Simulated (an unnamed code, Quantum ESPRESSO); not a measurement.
## CdF2 (Fm-3m): potentials for phonons

Wanted: the same phonon run on CdF2 (Fm-3m) at several levels.

Program: Quantum ESPRESSO 7.5. Level of theory: DFT LDA, scalar-relativistic, plane waves, GBRV ultrasoft pseudopotentials. Results are calculated unless marked as measured.

## Step 1: Starting point

It takes space group Fm-3m (No. 225, cubic). Conventional cell: a = 5.388 Å, b = 5.388 Å, c = 5.388 Å, α = 90.00°, β = 90.00°, γ = 90.00°. Nearest to Cd lie 8 F at 2.33 Å. Nearest to F lie 4 Cd at 2.33 Å. Farther neighbours and most contacts between anions are not listed.

Structure file:

```cif
data_structure
_symmetry_space_group_name_H-M 'Fm-3m'
_symmetry_Int_Tables_number 225
_cell_length_a 5.3880
_cell_length_b 5.3880
_cell_length_c 5.3880
_cell_angle_alpha 90.000
_cell_angle_beta 90.000
_cell_angle_gamma 90.000
_cell_volume 156.42
loop_
_atom_site_label
_atom_site_type_symbol
_atom_site_symmetry_multiplicity
_atom_site_Wyckoff_symbol
_atom_site_fract_x
_atom_site_fract_y
_atom_site_fract_z
_atom_site_occupancy
Cd1 Cd 4 a 0.00000 0.00000 0.00000 1
F1 F 8 c 0.75000 0.25000 0.75000 1
```

## Step 2: A first look

A cheap run with smearing and empty bands tells whether the crystal has a gap, which decides between fixed occupations and smearing later on.

Input file probe.in:

```
&control
   calculation = 'scf'
   prefix = 'x'
   outdir = './tmp'
   pseudo_dir = './pseudo'
   tprnfor = .true.
   tstress = .true.
   verbosity = 'high'
/
&system
   ibrav = 0
   nat = 3
   ntyp = 2
   ecutwfc = 45.0
   ecutrho = 270.0
   occupations = 'smearing'
   smearing = 'gaussian'
   degauss = 0.01
/
&electrons
   conv_thr = 1.0d-07
   mixing_beta = 0.7
   electron_maxstep = 100
/
ATOMIC_SPECIES
 Cd    112.4140  Cd.upf
 F      18.9984  F.upf
CELL_PARAMETERS angstrom
    -2.694000000    0.000000000    2.694000000
     0.000000000    2.694000000    2.694000000
    -2.694000000    2.694000000    0.000000000
ATOMIC_POSITIONS crystal
 Cd     0.000000000   0.000000000   0.000000000
 F      0.750000000   0.750000000   0.750000000
 F      0.250000000   0.250000000   0.250000000
K_POINTS automatic
 6 6 6 0 0 0
```

Started as:

```console
> OMP_NUM_THREADS=1 mpirun -n 4 pw.x -nk 4 -in probe.in > probe.out
```

Output:

```text
[banners, grids, parts of the stress and lines that vanish by symmetry left out]
Program PWSCF v.7.5
     Message from routine setup:
     using ibrav=0 with symmetry is DISCOURAGED, use correct ibrav instead
[...]
kinetic-energy cutoff     =      45.0000  Ry
     charge density cutoff     =     270.0000  Ry
     scf convergence threshold =      1.0E-07
[...]
Exchange-correlation=  SLA  PZ   NOGX NOGC
                           (   1   1   0   0   0   0   0)
[...]
48 Sym. Ops., with inversion, found
[...]
(     0          1          0      )
                  (     0          0          1      )
[...]
(  0.0000000  1.0000000  0.0000000 )
                  ( -0.0000000 -0.0000000  1.0000000 )
[...]
(     1          0         -1      )
                  (     0          0         -1      )
[...]
(     0          1         -1      )
                  (     0          1          0      )
[...]
( -1.0000000  0.0000000  0.0000000 )
                  (  0.0000000  1.0000000 -0.0000000 )
[...]
number of k points=    16  Gaussian smearing, width (Ry)=  0.0100
[...]
End of self-consistent calculation
[...]
the Fermi energy is     5.8738 ev
!    total energy              =    -211.79043244 Ry
[...]
convergence has been achieved in   7 iterations
[...]
atom    1 type  1   force =     0.00000000    0.00000000    0.00000000
     atom    2 type  2   force =    -0.00000000    0.00000000   -0.00000000
     atom    3 type  2   force =     0.00000000   -0.00000000    0.00000000
[...]
Total force =     0.000000     Total SCF correction =     0.000000
[...]
total   stress  (Ry/bohr**3)                   (kbar)     P=      -50.86
[...]
XML data file, charge density, pseudopotentials, collected wavefunctions

   JOB DONE.
```

Wall time 2 s (4 MPI ranks of Arm Neoverse V2, shared host); 7.7 s of CPU time.

Numbers from this step:

- volume per atom: 13.03 Å³
- pressure: -5.086 GPa
- gap on the k-mesh: 2.776 eV

A gap of 2.8 eV opens on this mesh, so the crystal is taken as an insulator; the start stands at -5.1 GPa.

## Step 3: Relaxing the cell and atoms

The harmonic expansion starts where the forces on the atoms vanish, and stress shifts the frequencies, so cell and atoms are relaxed with tight thresholds.

Input file relax.in:

```
&control
   calculation = 'vc-relax'
   prefix = 'x'
   outdir = './tmp'
   pseudo_dir = './pseudo'
   tprnfor = .true.
   tstress = .true.
   forc_conv_thr = 2.0d-05
   etot_conv_thr = 1.0d-07
   nstep = 40
/
&system
   ibrav = 0
   nat = 3
   ntyp = 2
   ecutwfc = 45.0
   ecutrho = 270.0
   occupations = 'fixed'
   nbnd = 15
/
&electrons
   conv_thr = 1.0d-11
   mixing_beta = 0.7
   electron_maxstep = 100
/
&ions
/
&cell
   press_conv_thr = 0.1
/
ATOMIC_SPECIES
 Cd    112.4140  Cd.upf
 F      18.9984  F.upf
CELL_PARAMETERS angstrom
    -2.694000000    0.000000000    2.694000000
     0.000000000    2.694000000    2.694000000
    -2.694000000    2.694000000    0.000000000
ATOMIC_POSITIONS crystal
 Cd     0.000000000   0.000000000   0.000000000
 F      0.750000000   0.750000000   0.750000000
 F      0.250000000   0.250000000   0.250000000
K_POINTS automatic
 6 6 6 0 0 0
```

Started as:

```console
> OMP_NUM_THREADS=1 mpirun -n 4 pw.x -nk 4 -in relax.in > relax.out
```

Output:

```text
[banners, grids, parts of the stress and lines that vanish by symmetry left out]
[banner, memory and clock lines left out]
Program PWSCF v.7.5

[...]
kinetic-energy cutoff     =      45.0000  Ry
     charge density cutoff     =     270.0000  Ry
     scf convergence threshold =      1.0E-11
[...]
energy convergence thresh.=      1.0E-07
     force convergence thresh. =      2.0E-05
     press convergence thresh. =      1.0E-01
     Exchange-correlation=  SLA  PZ   NOGX NOGC
                           (   1   1   0   0   0   0   0)
[...]
48 Sym. Ops., with inversion, found
[...]
number of k points=    16
[...]
End of self-consistent calculation
[...]
highest occupied, lowest unoccupied level (ev):     4.3302    7.1066
!    total energy              =    -211.79043245 Ry
[...]
convergence has been achieved in   9 iterations
[...]
atom    1 type  1   force =    -0.00000000   -0.00000000    0.00000000
     atom    2 type  2   force =     0.00000000    0.00000000   -0.00000000
     atom    3 type  2   force =     0.00000000   -0.00000000    0.00000000
     Total force =     0.000000     Total SCF correction =     0.000000
[...]
total   stress  (Ry/bohr**3)                   (kbar)     P=      -50.74
[...]
number of bfgs steps    =   0
[...]
CELL_PARAMETERS (angstrom)
[...]
ATOMIC_POSITIONS (crystal)
Cd               0.0000000000       -0.0000000000       -0.0000000000
F                0.7500000000        0.7500000000        0.7500000000
F                0.2500000000        0.2500000000        0.2500000000
[...]
New effective cutoffs (rho, wfc):  274.32   45.75
[...]
End of self-consistent calculation
[...]
highest occupied, lowest unoccupied level (ev):     4.6941    7.5611
!    total energy              =    -211.79211781 Ry
[...]
convergence has been achieved in   7 iterations
[...]
atom    1 type  1   force =     0.00000000    0.00000000    0.00000000
     atom    2 type  2   force =     0.00000000    0.00000000   -0.00000000
     atom    3 type  2   force =    -0.00000000    0.00000000   -0.00000000
     Total force =     0.000000     Total SCF correction =     0.000000
[...]
total   stress  (Ry/bohr**3)                   (kbar)     P=      -22.89
[...]
number of bfgs steps    =   1
[...]
CELL_PARAMETERS (angstrom)
[...]
ATOMIC_POSITIONS (crystal)
Cd               0.0000000000       -0.0000000000       -0.0000000000
[...]
New effective cutoffs (rho, wfc):  278.17   46.39
[...]
End of self-consistent calculation
[...]
highest occupied, lowest unoccupied level (ev):     4.9960    7.9363
!    total energy              =    -211.79250069 Ry
[...]
convergence has been achieved in   9 iterations
[...]
atom    1 type  1   force =    -0.00000000   -0.00000000   -0.00000000
     atom    2 type  2   force =     0.00000000    0.00000000   -0.00000000
     atom    3 type  2   force =    -0.00000000    0.00000000    0.00000000
     Total force =     0.000000     Total SCF correction =     0.000000
[...]
total   stress  (Ry/bohr**3)                   (kbar)     P=        2.08
[...]
number of bfgs steps    =   2
[...]
CELL_PARAMETERS (angstrom)
[...]
ATOMIC_POSITIONS (crystal)
[...]
New effective cutoffs (rho, wfc):  277.85   46.34
[...]
End of self-consistent calculation
[...]
highest occupied, lowest unoccupied level (ev):     4.9708    7.9050
!    total energy              =    -211.79250364 Ry
[...]
convergence has been achieved in   7 iterations
[...]
atom    1 type  1   force =     0.00000000    0.00000000   -0.00000000
     atom    2 type  2   force =     0.00000000    0.00000000   -0.00000000
     atom    3 type  2   force =     0.00000000   -0.00000000    0.00000000
     Total force =     0.000000     Total SCF correction =     0.000000
[...]
total   stress  (Ry/bohr**3)                   (kbar)     P=       -0.07
[...]
number of bfgs steps    =   3
[...]
small trust_radius: resetting bfgs history
[...]
CELL_PARAMETERS (angstrom)
[...]
ATOMIC_POSITIONS (crystal)
[...]
New effective cutoffs (rho, wfc):  277.85   46.34
[...]
End of self-consistent calculation
[...]
highest occupied, lowest unoccupied level (ev):     4.9713    7.9057
!    total energy              =    -211.79250364 Ry
[...]
convergence has been achieved in   5 iterations
[...]
atom    1 type  1   force =     0.00000000    0.00000000    0.00000000
     atom    2 type  2   force =     0.00000000    0.00000000   -0.00000000
     atom    3 type  2   force =    -0.00000000   -0.00000000    0.00000000
     Total force =     0.000000     Total SCF correction =     0.000000
[...]
total   stress  (Ry/bohr**3)                   (kbar)     P=       -0.03
[...]
bfgs converged in   5 scf cycles and   4 bfgs steps
[...]
End of BFGS Geometry Optimization
     Final enthalpy           =    -211.7925036424 Ry
     File ./tmp/x.bfgs deleted, as requested
[...]
CELL_PARAMETERS (angstrom)
[...]
ATOMIC_POSITIONS (crystal)
[...]
F                0.7500000000        0.7500000000        0.7500000000
F                0.2500000000        0.2500000000        0.2500000000
[...]
Final scf calculation at the relaxed structure.
[...]
kinetic-energy cutoff     =      45.0000  Ry
     charge density cutoff     =     270.0000  Ry
     scf convergence threshold =      1.0E-13
[...]
press convergence thresh. =      1.0E-01
     Exchange-correlation=  SLA  PZ   NOGX NOGC
                           (   1   1   0   0   0   0   0)
[...]
48 Sym. Ops., with inversion, found
[...]
number of k points=    16
[...]
End of self-consistent calculation
[...]
highest occupied, lowest unoccupied level (ev):     4.9714    7.9056
!    total energy              =    -211.79245036 Ry
[...]
convergence has been achieved in  12 iterations
[...]
atom    1 type  1   force =    -0.00000000   -0.00000000   -0.00000000
     atom    2 type  2   force =     0.00000000    0.00000000   -0.00000000
     atom    3 type  2   force =    -0.00000000   -0.00000000    0.00000000
     Total force =     0.000000     Total SCF correction =     0.000000
[...]
total   stress  (Ry/bohr**3)                   (kbar)     P=        0.74
[...]
XML data file, charge density, pseudopotentials, collected wavefunctions
```

It took 8.2 s on 4 MPI ranks.

The steps of the relaxation:

| step | energy less that of the first step (eV) | largest force (eV/Å) | pressure (GPa) | volume (Å³) |
| --- | --- | --- | --- | --- |
| 1 | 0.0000 | 0.0000 | -5.07 | 39.10 |
| 2 | -0.0229 | 0.0000 | -2.29 | 38.10 |
| 3 | -0.0281 | 0.0000 | 0.21 | 37.31 |
| 4 | -0.0282 | 0.0000 | -0.01 | 37.38 |
| 5 | -0.0282 | 0.0000 | 0.00 | 37.38 |
| 6 | -0.0275 | 0.0000 | 0.07 | 37.38 |

| conventional cell, symmetrised | before | after | change |
| --- | --- | --- | --- |
| a (Å) | 5.388 | 5.307 | -1.5 % |
| b (Å) | 5.388 | 5.307 | -1.5 % |
| c (Å) | 5.388 | 5.307 | -1.5 % |
| volume (Å³/atom) | 13.03 | 12.46 | -4.4 % |

The relaxed structure:

```cif
data_structure
_symmetry_space_group_name_H-M 'P 1'
_symmetry_Int_Tables_number 1
_cell_length_a 3.7530
_cell_length_b 3.7530
_cell_length_c 3.7530
_cell_angle_alpha 60.000
_cell_angle_beta 60.000
_cell_angle_gamma 60.000
_cell_volume 37.38
loop_
_atom_site_label
_atom_site_type_symbol
_atom_site_fract_x
_atom_site_fract_y
_atom_site_fract_z
_atom_site_occupancy
Cd1 Cd 0.00000 0.00000 0.00000 1
F2 F 0.75000 0.75000 0.75000 1
F3 F 0.25000 0.25000 0.25000 1
```

The last row of the table of steps is pw.x's closing run on a basis chosen anew for the final cell, so its energy can jump.

Read from the output:

| Property | Result |
| --- | --- |
| volume per atom | 12.46 Å³ |
| pressure | 0.074 GPa |
| gap on the k-mesh | 2.934 eV |

The volume changes by -4.4 % from the cell with which this run began.

## Step 4: Ground state

The response is built on this ground state, so it is converged far tighter than an energy would need. With a gap, occupations are fixed, which also allows the response to an electric field.

Input file scf.in:

```
&control
   calculation = 'scf'
   prefix = 'x'
   outdir = './tmp'
   pseudo_dir = './pseudo'
   tprnfor = .true.
   tstress = .true.
/
&system
   ibrav = 0
   nat = 3
   ntyp = 2
   ecutwfc = 45.0
   ecutrho = 270.0
   occupations = 'fixed'
   nbnd = 15
/
&electrons
   conv_thr = 1.0d-12
   mixing_beta = 0.7
   electron_maxstep = 100
/
ATOMIC_SPECIES
 Cd    112.4140  Cd.upf
 F      18.9984  F.upf
CELL_PARAMETERS angstrom
    -2.653749150    0.000000000    2.653749150
     0.000000000    2.653749150    2.653749150
    -2.653749150    2.653749150    0.000000000
ATOMIC_POSITIONS crystal
 Cd     0.000000000   0.000000000   0.000000000
 F      0.750000000   0.750000000   0.750000000
 F      0.250000000   0.250000000   0.250000000
K_POINTS automatic
 8 8 8 0 0 0
```

Started as:

```console
> OMP_NUM_THREADS=1 mpirun -n 4 pw.x -nk 4 -in scf.in > scf.out
```

Output:

```text
[banners, grids, parts of the stress and lines that vanish by symmetry left out]
[banner, memory and clock lines left out]
Program PWSCF v.7.5

[...]
kinetic-energy cutoff     =      45.0000  Ry
     charge density cutoff     =     270.0000  Ry
     scf convergence threshold =      1.0E-12
[...]
Exchange-correlation=  SLA  PZ   NOGX NOGC
                           (   1   1   0   0   0   0   0)
[...]
48 Sym. Ops., with inversion, found
[...]
number of k points=    29
[...]
End of self-consistent calculation
[...]
highest occupied, lowest unoccupied level (ev):     4.9931    7.9056
!    total energy              =    -211.79245267 Ry
[...]
convergence has been achieved in  10 iterations
[...]
atom    1 type  1   force =     0.00000000    0.00000000   -0.00000000
     atom    2 type  2   force =     0.00000000    0.00000000   -0.00000000
     atom    3 type  2   force =     0.00000000    0.00000000    0.00000000
     Total force =     0.000000     Total SCF correction =     0.000000
[...]
total   stress  (Ry/bohr**3)                   (kbar)     P=        0.73
[...]
XML data file, charge density, pseudopotentials, collected wavefunctions
```

It took 3.4 s on 4 MPI ranks; 13 s of CPU time.

This step gave:

```yaml
pressure: 0.073 GPa
gap_on_the_k_mesh: 2.912 eV
```

The cell stands at 0.073 GPa, close enough for phonons.

(Continued in part 2 of 4.)

[Host names and launcher messages were left out of these logs when they were recorded.]

[Logs are printed without paths, hosts, clocks, repeated set-up lines and the standing remarks that a program may print on its own settings, such as how far it seeks lower states.]

[Hosts, paths, dates, database ids (printed as entryN), source tags and the programs' standing remarks are cut or masked in the printed files.]
